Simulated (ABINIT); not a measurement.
## ZnSe (Stilleite): G0W0 with and without spin-orbit coupling

Wanted: the effect of spin-orbit coupling on the quasiparticle gap of ZnSe (Stilleite).

Method: PBE and many-body steps on it, plane waves, in ABINIT 10.8.3.

**The experiments to reproduce.**

- Gap 2.695 ± 0.003 eV: excitonic gap from free-exciton PL, not corrected for exciton binding; photoluminescence; 300 K; bulk crystal (Bridgman-grown crystal, polished and etched) (“Alloy Disordering Effects on the Thermal Conductivity and Energy Gap Temperature Dependence of Cd1−xZnxSe Ternary Crystals Grown by the Bridgman Method”, 2023, pmc:10253836).

## Step 1: The starting structure

The structure is cubic, space group F-43m (No. 216). Conventional cell: a = 5.668 Å, b = 5.668 Å, c = 5.668 Å, α = 90.00°, β = 90.00°, γ = 90.00°. Nearest to Zn lie 4 Se at 2.45 Å. Nearest to Se lie 4 Zn at 2.45 Å. Farther neighbours and most contacts between anions are not listed.

The cell and positions come from the Crystallography Open Database and are kept as given unless a step says otherwise.

## Step 2: Empty states on the mesh, 4×4×4 mesh, 57 bands

This step: ABINIT 10.8.3; DFT, PBE, plane waves, norm-conserving pseudopotentials.

The sums over transitions need many empty states on a uniform mesh; this step solves for them.

Input file run.abi:

```
acell 3*1.0 Angstrom
rprim 
  -0.000000000000 2.833800000000 2.833800000000
  2.833800000000 0.000000000000 2.833800000000
  2.833800000000 2.833800000000 -0.000000000000
ntypat 2
znucl 30 34
natom 2
typat 1 2
xred 
  0.000000000000 0.000000000000 0.000000000000
  0.250000000000 0.250000000000 0.250000000000
pp_dirpath "pseudos"
pseudos "Zn.upf, Se.upf"
ecut 48
ngkpt 4 4 4
nshiftk 1
shiftk 0 0 0
kptopt 1
chksymbreak 0
iscf -2
irdden 1
istwfk *1
nband 57
nbdbuf 4
tolwfr 1e-09
nstep 60
prtvol 0
indata_prefix "in"
outdata_prefix "out"
tmpdata_prefix "tmp"
```

Run with:

```
OMP_NUM_THREADS=1 mpirun -n 4 abinit run.abi > log
```

Numbers of over 12 decimals in the logs are rounded to 6 here.

Output:

```text
.Version 10.8.3 of ABINIT. v10.8.2 released Aug 2026.

 Symmetries : space group F-4 3 m (#216); Bravais cF (face-center cubic)
[... echo of the input left out ...]
== DATASET  1 ==================================================================
-   mpi_nproc: 4, omp_nthreads: 1 (-1 if OMP is not activated)

--- !DatasetInfo
iteration_state: {dtset: 1, }
dimensions: {natom: 2, nkpt: 8, mband: 57, nsppol: 1, nspinor: 1, nspden: 1, mpw: 4910, }
cutoff_energies: {ecut:  48.0, pawecutdg:  -1.0, }
[...]
1.19065    1.19065    1.22104    1.22104    1.46852    1.63810    1.63810    1.63810
   1.63923    1.63923    1.66143    1.68150    1.68150    1.68150    1.69571    1.69571
   1.69572
 prteigrs : prtvol=0 or 1, do not print more k-points.

== END DATASET(S) ==============================================================
================================================================================

 -outvars: echo values of variables after computation  --------
            nband          57
             nkpt           8
          spgroup         216
 [... the other variables as echoed above ...]

 Calculation completed.
```

Wall time 31 s (4 MPI ranks of Intel Xeon Platinum 8259CL at 2.50GHz (Skylake/Cascade Lake), shared host); peak memory 0.34 GiB; 2.1 min of CPU time.

This step gave:

```
gap                                                           : 1.288 eV
k of the valence top                                          : 0, 0, 0
k of the conduction bottom                                    : 0, 0, 0
least direct gap                                              : 1.288 eV
k points computed                                             : 8
lowest point of the top converged band, above the valence top : 37.86 eV
```

On this mesh the gap is 1.288 eV.

The density comes from a self-consistent run that is not shown.

## Step 3: Screening, 4×4×4 mesh, 53 bands, screening to 98 eV

The RPA dielectric matrix is built and inverted for each q.

This step: RPA screening on PBE, plane waves, norm-conserving pseudopotentials.

run.abi, as its differences from that of step 2:

```diff
@@ -20,10 +20,11 @@
 chksymbreak 0
-iscf -2
-irdden 1
 istwfk *1
-nband 57
-nbdbuf 4
-tolwfr 1e-09
-nstep 60
-prtvol 0
+occopt 1
+irdwfk 1
+optdriver 3
+nband 53
+ecuteps 3.6
+inclvkb 0
+awtr 1
+symchi 1
 indata_prefix "in"
```

Output:

```text
.Version 10.8.3 of ABINIT. v10.8.2 released Aug 2026.

 Symmetries : space group F-4 3 m (#216); Bravais cF (face-center cubic)
[... echo of the input left out ...]
== DATASET  1 ==================================================================
-   mpi_nproc: 4, omp_nthreads: 1 (-1 if OMP is not activated)

--- !DatasetInfo
iteration_state: {dtset: 1, }
dimensions: {natom: 2, nkpt: 8, mband: 53, nsppol: 1, nspinor: 1, nspden: 1, mpw: 4910, }
cutoff_energies: {ecut:  48.0, pawecutdg:  -1.0, }
electrons: {nelect:   4.40000000E+01, charge:   0.00000000E+00, occopt:   1.00000000E+00, tsmear:   1.00000000E-02, }

 SCREENING: Calculation of the susceptibility and dielectric matrices

 Based on a program developped by R.W. Godby, V. Olevano, G. Onida, and L. Reining.
 Incorporated in ABINIT by V. Olevano, G.-M. Rignanese, and M. Torrent.
.Using double precision arithmetic ; gwpc =  8

[... cell and pseudopotentials left out ...]
--------------------------------------------------------------------------------

 ==== K-mesh for the wavefunctions ====
 Number of points in the irreducible wedge :     8
[... list of points left out ...]
 Together with 24 symmetry operations and time-reversal symmetry
 yields    64 points in the full Brillouin Zone.

 ==== Q-mesh for the screening function ====
 Number of points in the irreducible wedge :     8
[... list of points left out ...]
 Together with 24 symmetry operations and time-reversal symmetry
 yields    64 points in the full Brillouin Zone.

 setmesh: FFT mesh size selected  =    30x   30x   30
          total number of points  =        27000

 vcoul_init : cutoff-mode = AUXILIARY_FUNCTION
 q-points for optical limit:   1
     1)      0.000010    0.000020    0.000030

- screening: taking advantage of time-reversal symmetry
- Maximum band index for partially occupied states nbvw = 22
- Remaining bands to be divided among processors   nbcw = 31
- Number of bands treated by each node ~7

 Number of electrons calculated from density =   44.0000; Expected =   44.0000
 average of density, n =  0.143258
 r_s =    1.1856
 omega_plasma =   36.5103 [eV]

 calculating chi0 at frequencies [eV] :
  1    0.000000E+00    0.000000E+00
  2    0.000000E+00    3.651025E+01

--------------------------------------------------------------------------------
  q-point number  1        q = ( 0.000000, 0.000000, 0.000000) [r.l.u.]
--------------------------------------------------------------------------------
[... chi0 elements left out ...]
 For q-point:  0.000010 0.000020 0.000030
  dielectric constant =  16.8273
  dielectric constant without local fields =  18.0504

  Average fulfillment of the sum rule on Im[epsilon] for q-point    1 :     19.46  [%]
[... wings left out ...]
  q-point number  2        q = ( 0.250000, 0.000000, 0.000000) [r.l.u.]
--------------------------------------------------------------------------------
[... chi0 elements left out ...]
  Average fulfillment of the sum rule on Im[epsilon] for q-point    2 :     25.33  [%]

 [... 6 further q-points ...]
```

The job ended after 31 s (4 MPI ranks; peak memory 0.79 GiB; 2 min of CPU time).

Numbers from this step:

```
ε∞ with local fields, on this mesh, along the program's q direction : 16.83
the same without local fields                                       : 18.05
plasma frequency                                                    : 36.51 eV
plane waves in the screening matrix                                 : 113
```

Local fields lower ε∞ by 7 %. On a Γ-centred mesh this coarse the value itself is usually too large, while a short band sum pulls it down.

## Step 4: Scalar-relativistic

The self-energy is evaluated for the states that the input lists, and the levels follow from it, in one-shot runs by the linearised quasiparticle equation.

This step: G0W0 on PBE, plane waves, norm-conserving pseudopotentials.

run.abi, as its differences from that of step 3:

```diff
@@ -23,8 +23,15 @@
 irdwfk 1
-optdriver 3
+optdriver 4
 nband 53
+gwcalctyp 0
+ecutsigx 48
+symsigma 1
+nkptgw 1
+kptgw 
+  0.0000000000 0.0000000000 0.0000000000
+bdgw 
+  20 26
 ecuteps 3.6
-inclvkb 0
-awtr 1
-symchi 1
+irdscr 1
+ppmodel 1
 indata_prefix "in"
```

Output:

```text
.Version 10.8.3 of ABINIT. v10.8.2 released Aug 2026.

 Symmetries : space group F-4 3 m (#216); Bravais cF (face-center cubic)
[... echo of the input left out ...]
== DATASET  1 ==================================================================
-   mpi_nproc: 4, omp_nthreads: 1 (-1 if OMP is not activated)

--- !DatasetInfo
iteration_state: {dtset: 1, }
dimensions: {natom: 2, nkpt: 8, mband: 53, nsppol: 1, nspinor: 1, nspden: 1, mpw: 4910, }
cutoff_energies: {ecut:  48.0, pawecutdg:  -1.0, }
electrons: {nelect:   4.40000000E+01, charge:   0.00000000E+00, occopt:   1.00000000E+00, tsmear:   1.00000000E-02, }

 SIGMA: Calculation of the GW corrections

 Based on a program developped by R.W. Godby, V. Olevano, G. Onida, and L. Reining.
 Incorporated in ABINIT by V. Olevano, G.-M. Rignanese, and M. Torrent.
.Using double precision arithmetic ; gwpc =  8

[... cell and pseudopotentials left out ...]
--------------------------------------------------------------------------------

 ==== K-mesh for the wavefunctions ====
 Number of points in the irreducible wedge :     8
[... list of points left out ...]
 Together with 24 symmetry operations and time-reversal symmetry
 yields    64 points in the full Brillouin Zone.

 ==== Q-mesh for screening function ====
 Number of points in the irreducible wedge :     8
[... list of points left out ...]
 Together with 24 symmetry operations and time-reversal symmetry
 yields    64 points in the full Brillouin Zone.

 vcoul_init : cutoff-mode = AUXILIARY_FUNCTION
 q-points for optical limit:   1
     1)      0.000010    0.000020    0.000030
 setmesh: FFT mesh size selected  =    48x   48x   48
          total number of points  =       110592

 Number of electrons calculated from density =   44.0000; Expected =   44.0000
 average of density, n =  0.143258
 r_s =    1.1856
 omega_plasma =   36.5103 [eV]

 === KS Band Gaps ===
  >>>> For spin  1
   Minimum direct gap =   1.2885 [eV], located at k-point      :   0.0000  0.0000  0.0000
   Fundamental gap    =   1.2885 [eV], Top of valence bands at :   0.0000  0.0000  0.0000
                                       Bottom of conduction at :   0.0000  0.0000  0.0000
 SIGMA fundamental parameters:
 PLASMON POLE MODEL  1
 number of plane-waves for SigmaX                 4909
 number of plane-waves for SigmaC and W            113
 number of plane-waves for wavefunctions          4909
 number of bands                                    53
 number of independent spin polarizations            1
 number of spinorial components                      1
 number of k-points in IBZ                           8
 number of q-points in IBZ                           8
 number of symmetry operations                      24
 number of k-points in BZ                           64
 number of q-points in BZ                           64
 number of frequencies for dSigma/dE                 9
 frequency step for dSigma/dE [eV]                0.25
 number of omega for Sigma on real axis              0
 max omega for Sigma on real axis  [eV]           0.00
 zcut for avoiding poles [eV]                     0.10

 EPSILON^-1 parameters (SCR file):
 dimension of the eps^-1 matrix on file            113
 dimension of the eps^-1 matrix used               113
 number of plane-waves for wavefunctions          4909
 number of bands                                    53
 number of q-points in IBZ                           8
 number of frequencies                               2
 number of real frequencies                          1
 number of imag frequencies                          1

 matrix elements of self-energy operator (all in [eV])

 Perturbative Calculation

--- !SelfEnergy_ee
iteration_state: {dtset: 1, }
kpoint     : [   0.000,    0.000,    0.000, ]
spin       : 1
KS_gap     :    1.289
QP_gap     :    1.995
Delta_QP_KS:    0.707
data: !SigmaeeData |
     Band     E0 <VxcDFT>   SigX SigC(E0)      Z dSigC/dE  Sig(E)    E-E0       E
       20   4.164 -17.093 -19.827   2.543   0.803  -0.245 -17.246  -0.154   4.011
       21   4.164 -17.093 -19.827   2.543   0.803  -0.245 -17.246  -0.154   4.011
       22   4.164 -17.093 -19.827   2.543   0.803  -0.245 -17.246  -0.154   4.011
       23   5.453 -12.787  -8.817  -3.297   0.821  -0.218 -12.234   0.553   6.006
       24   9.979 -11.028  -6.246  -3.880   0.817  -0.224 -10.292   0.737  10.715
       25   9.979 -11.028  -6.246  -3.880   0.817  -0.224 -10.292   0.737  10.715
       26   9.979 -11.028  -6.246  -3.880   0.817  -0.224 -10.292   0.737  10.715

== END DATASET(S) ==============================================================
================================================================================

 -outvars: echo values of variables after computation  --------
           etotal      0.0000000000E+00
            nband          53
             nkpt           8
          spgroup         216
 [... the other variables as echoed above ...]

 Calculation completed.
```

Run time: 8.8 s. Hardware: 4 MPI ranks; peak memory 0.93 GiB.

This step gave:

- G0W0 gap on the points computed: 1.995 eV
- starting gap on the mesh: 1.288 eV
- k of the valence top: 0, 0, 0
- k of the conduction bottom: 0, 0, 0
- Z at the valence top: 0.803
- Z at the conduction bottom: 0.821
- least direct G0W0 gap on the computed points: 1.995 eV

The gap on the mesh goes from 1.29 eV to 2.00 eV, a correction of +0.71 eV.

## Step 5: Empty states on the mesh, 4×4×4 mesh, 116 bands

This step: DFT, PBE with spin-orbit coupling, plane waves, norm-conserving pseudopotentials.

run.abi, as its differences from that of step 4:

```diff
@@ -15,2 +15,3 @@
 ecut 48
+nspinor 2
 ngkpt 4 4 4
@@ -20,18 +21,10 @@
 chksymbreak 0
+iscf -2
+irdden 1
 istwfk *1
-occopt 1
-irdwfk 1
-optdriver 4
-nband 53
-gwcalctyp 0
-ecutsigx 48
-symsigma 1
-nkptgw 1
-kptgw 
-  0.0000000000 0.0000000000 0.0000000000
-bdgw 
-  20 26
-ecuteps 3.6
-irdscr 1
-ppmodel 1
+nband 116
+nbdbuf 10
+tolwfr 1e-09
+nstep 60
+prtvol 0
 indata_prefix "in"
```

Output:

```text
.Version 10.8.3 of ABINIT. v10.8.2 released Aug 2026.

 Symmetries : space group F-4 3 m (#216); Bravais cF (face-center cubic)
[... echo of the input left out ...]
== DATASET  1 ==================================================================
-   mpi_nproc: 4, omp_nthreads: 1 (-1 if OMP is not activated)

--- !DatasetInfo
iteration_state: {dtset: 1, }
dimensions: {natom: 2, nkpt: 8, mband: 116, nsppol: 1, nspinor: 2, nspden: 1, mpw: 4910, }
cutoff_energies: {ecut:  48.0, pawecutdg:  -1.0, }
[...]
1.63986    1.63986    1.63987    1.63987    1.66144    1.66144    1.68143    1.68143
   1.68160    1.68160    1.68160    1.68160    1.69212    1.69212    1.69766    1.69766
   1.69766    1.69766    1.72680    1.72681
 prteigrs : prtvol=0 or 1, do not print more k-points.

== END DATASET(S) ==============================================================
================================================================================

 -outvars: echo values of variables after computation  --------
            nband         116
             nkpt           8
          spgroup         216
 [... the other variables as echoed above ...]

 Calculation completed.
```

Elapsed: 3 min, on 4 MPI ranks; peak memory 0.5 GiB.

Numbers from this step:

| Property | Result |
| --- | --- |
| gap | 1.164 eV |
| k of the valence top | 0, 0, 0 |
| k of the conduction bottom | 0, 0, 0 |
| least direct gap | 1.164 eV |
| k points computed | 8 |
| lowest point of the top converged band, above the valence top | 37.73 eV |

On this mesh the gap is 1.164 eV.

The density comes from a self-consistent run that is not shown, made with spin-orbit coupling and fully relativistic files.

## Step 6: Screening, 4×4×4 mesh, 106 bands, screening to 98 eV

This step: RPA screening on PBE with spin-orbit coupling, plane waves, norm-conserving pseudopotentials.

run.abi, as its differences from that of step 5:

```diff
@@ -21,10 +21,11 @@
 chksymbreak 0
-iscf -2
-irdden 1
 istwfk *1
-nband 116
-nbdbuf 10
-tolwfr 1e-09
-nstep 60
-prtvol 0
+occopt 1
+irdwfk 1
+optdriver 3
+nband 106
+ecuteps 3.6
+inclvkb 0
+awtr 1
+symchi 1
 indata_prefix "in"
```

Output:

```text
.Version 10.8.3 of ABINIT. v10.8.2 released Aug 2026.

 Symmetries : space group F-4 3 m (#216); Bravais cF (face-center cubic)
[... echo of the input left out ...]
== DATASET  1 ==================================================================
-   mpi_nproc: 4, omp_nthreads: 1 (-1 if OMP is not activated)

--- !DatasetInfo
iteration_state: {dtset: 1, }
dimensions: {natom: 2, nkpt: 8, mband: 106, nsppol: 1, nspinor: 2, nspden: 1, mpw: 4910, }
cutoff_energies: {ecut:  48.0, pawecutdg:  -1.0, }
electrons: {nelect:   4.40000000E+01, charge:   0.00000000E+00, occopt:   1.00000000E+00, tsmear:   1.00000000E-02, }

 SCREENING: Calculation of the susceptibility and dielectric matrices

 Based on a program developped by R.W. Godby, V. Olevano, G. Onida, and L. Reining.
 Incorporated in ABINIT by V. Olevano, G.-M. Rignanese, and M. Torrent.
.Using double precision arithmetic ; gwpc =  8

[... cell and pseudopotentials left out ...]
--------------------------------------------------------------------------------

 ==== K-mesh for the wavefunctions ====
 Number of points in the irreducible wedge :     8
[... list of points left out ...]
 Together with 24 symmetry operations and time-reversal symmetry
 yields    64 points in the full Brillouin Zone.

 ==== Q-mesh for the screening function ====
 Number of points in the irreducible wedge :     8
[... list of points left out ...]
 Together with 24 symmetry operations and time-reversal symmetry
 yields    64 points in the full Brillouin Zone.

 setmesh: FFT mesh size selected  =    30x   30x   30
          total number of points  =        27000

 vcoul_init : cutoff-mode = AUXILIARY_FUNCTION
 q-points for optical limit:   1
     1)      0.000010    0.000020    0.000030

- screening: taking advantage of time-reversal symmetry
- Maximum band index for partially occupied states nbvw = 44
- Remaining bands to be divided among processors   nbcw = 62
- Number of bands treated by each node ~15

 Number of electrons calculated from density =   44.0000; Expected =   44.0000
 average of density, n =  0.143258
 r_s =    1.1856
 omega_plasma =   36.5103 [eV]

 calculating chi0 at frequencies [eV] :
  1    0.000000E+00    0.000000E+00
  2    0.000000E+00    3.651025E+01

--------------------------------------------------------------------------------
  q-point number  1        q = ( 0.000000, 0.000000, 0.000000) [r.l.u.]
--------------------------------------------------------------------------------
[... chi0 elements left out ...]
 For q-point:  0.000010 0.000020 0.000030
  dielectric constant =  17.5696
  dielectric constant without local fields =  18.8019

  Average fulfillment of the sum rule on Im[epsilon] for q-point    1 :     19.47  [%]
[... wings left out ...]
  q-point number  2        q = ( 0.250000, 0.000000, 0.000000) [r.l.u.]
--------------------------------------------------------------------------------
[... chi0 elements left out ...]
  Average fulfillment of the sum rule on Im[epsilon] for q-point    2 :     25.38  [%]

 [... 6 further q-points ...]
```

Elapsed: 5.6 min, on 4 MPI ranks; peak memory 2.2 GiB; 22 min of CPU time.

Numbers from this step:

| Quantity | Value |
| --- | --- |
| ε∞ with local fields, on this mesh, along the program's q direction | 17.57 |
| the same without local fields | 18.80 |
| plasma frequency | 36.51 eV |
| plane waves in the screening matrix | 113 |

[end of part 1 of 2]

[Paths, hosts, dates, memory and timing lines, banners, echoed tables and standing remarks are left out of the program output.]

[Logs are printed without paths, hosts, clocks, repeated set-up lines and the standing remarks that a program may print on its own settings, such as how far it seeks lower states.]

[Runs of the session that timed out or met a known fault of the program may be left out.]

[Hosts, paths, dates, database ids (printed as entryN), source tags and the programs' standing remarks are cut or masked in the printed files.]

[G0W0 gaps are taken among the corrected bands and points alone; a level outside them can change the order at an edge.]

[Where the unnamed code stands beside ABINIT at settings called matched, ABINIT's density can come from a denser mesh and the files from another edition; pairs whose starting gaps differed by over 0.03 eV were left out, so agreement reads better than it is.]
